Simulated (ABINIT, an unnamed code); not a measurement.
Two runs on CsNbN2 (Fd-3m).

```cif
data_structure
_symmetry_space_group_name_H-M 'P 1'
_symmetry_Int_Tables_number 1
_cell_length_a 6.3373
_cell_length_b 6.3373
_cell_length_c 6.3373
_cell_angle_alpha 60.000
_cell_angle_beta 60.000
_cell_angle_gamma 60.000
_cell_volume 179.97
loop_
_atom_site_label
_atom_site_type_symbol
_atom_site_fract_x
_atom_site_fract_y
_atom_site_fract_z
_atom_site_occupancy
Cs1 Cs 0.25000 0.25000 0.25000 1
Cs2 Cs 0.00000 0.00000 0.00000 1
Nb3 Nb 0.75000 0.75000 0.75000 1
Nb4 Nb 0.50000 0.50000 0.50000 1
N5 N 0.62500 0.62500 0.62500 1
N6 N 0.12500 0.62500 0.62500 1
N7 N 0.62500 0.12500 0.62500 1
N8 N 0.62500 0.62500 0.12500 1
```

The cell and positions are those that the Materials Project relaxed with its own functionals (PBE, PBE+U or r2SCAN), kept fixed. Spin-orbit coupling is left out unless a run names it.

The first (ABINIT, G0W0 on PBEsol, norm-conserving files, 2×2×2 mesh, 225 bands, screening to 141.5 eV, Godby-Needs plasmon pole) moved the gap on the mesh from 1.59 eV to 2.42 eV.

Q: What gap does the second give (unnamed code, G0W0 on PBEsol, PAW, 2×2×2 mesh, 225 bands, screening to 141.5 eV, contour deformation)?

2.27 eV, that is −0.14 eV from the first. The starting gaps already differ by −0.15 eV, and the corrections by +0.01 eV.

In the G0W0 run levels were corrected at 2 k points alone, so a gap called «on the mesh» is the least over those, and an edge elsewhere would be missed.

The 2×2×2 mesh is coarse for this cell (its supercell is 13 Å along the shortest edge). The RPA ε∞ on it, from the PBEsol start, is 15.83; such meshes misread the long-range screening, most where the gap is narrow.

Measured cost of this study's runs, whether or not they are used above (PBEsol, CsNbN2, 8 atoms), on shared hosts:

| program | run | k-mesh | cutoff | bands | empty bands | screening cutoff | frequencies | hardware | wall time |
| --- | --- | --- | --- | --- | --- | --- | --- | --- | --- |
| unnamed code | G0W0 | 2×2×2 | 420 eV | – | 193 | 141.5 eV | contour deformation | 4 threads of Intel Xeon Platinum 8259CL at 2.50GHz (Skylake/Cascade Lake) | 16 s |

Each time is that of one step. Some steps read the files of earlier runs, which need not all be listed here.

[Paths, hosts, dates, memory and timing lines, banners, echoed tables and standing remarks are left out of the program output.]

[Logs are printed without paths, hosts, clocks, repeated set-up lines and the standing remarks that a program may print on its own settings, such as how far it seeks lower states.]

[Runs of the session that timed out or met a known fault of the program may be left out.]

[Hosts, paths, dates, database ids (printed as entryN), source tags and the programs' standing remarks are cut or masked in the printed files.]

[G0W0 gaps are taken among the corrected bands and points alone; a level outside them can change the order at an edge.]

[Where the unnamed code stands beside ABINIT at settings called matched, ABINIT's density can come from a denser mesh and the files from another edition; pairs whose starting gaps differed by over 0.03 eV were left out, so agreement reads better than it is.]
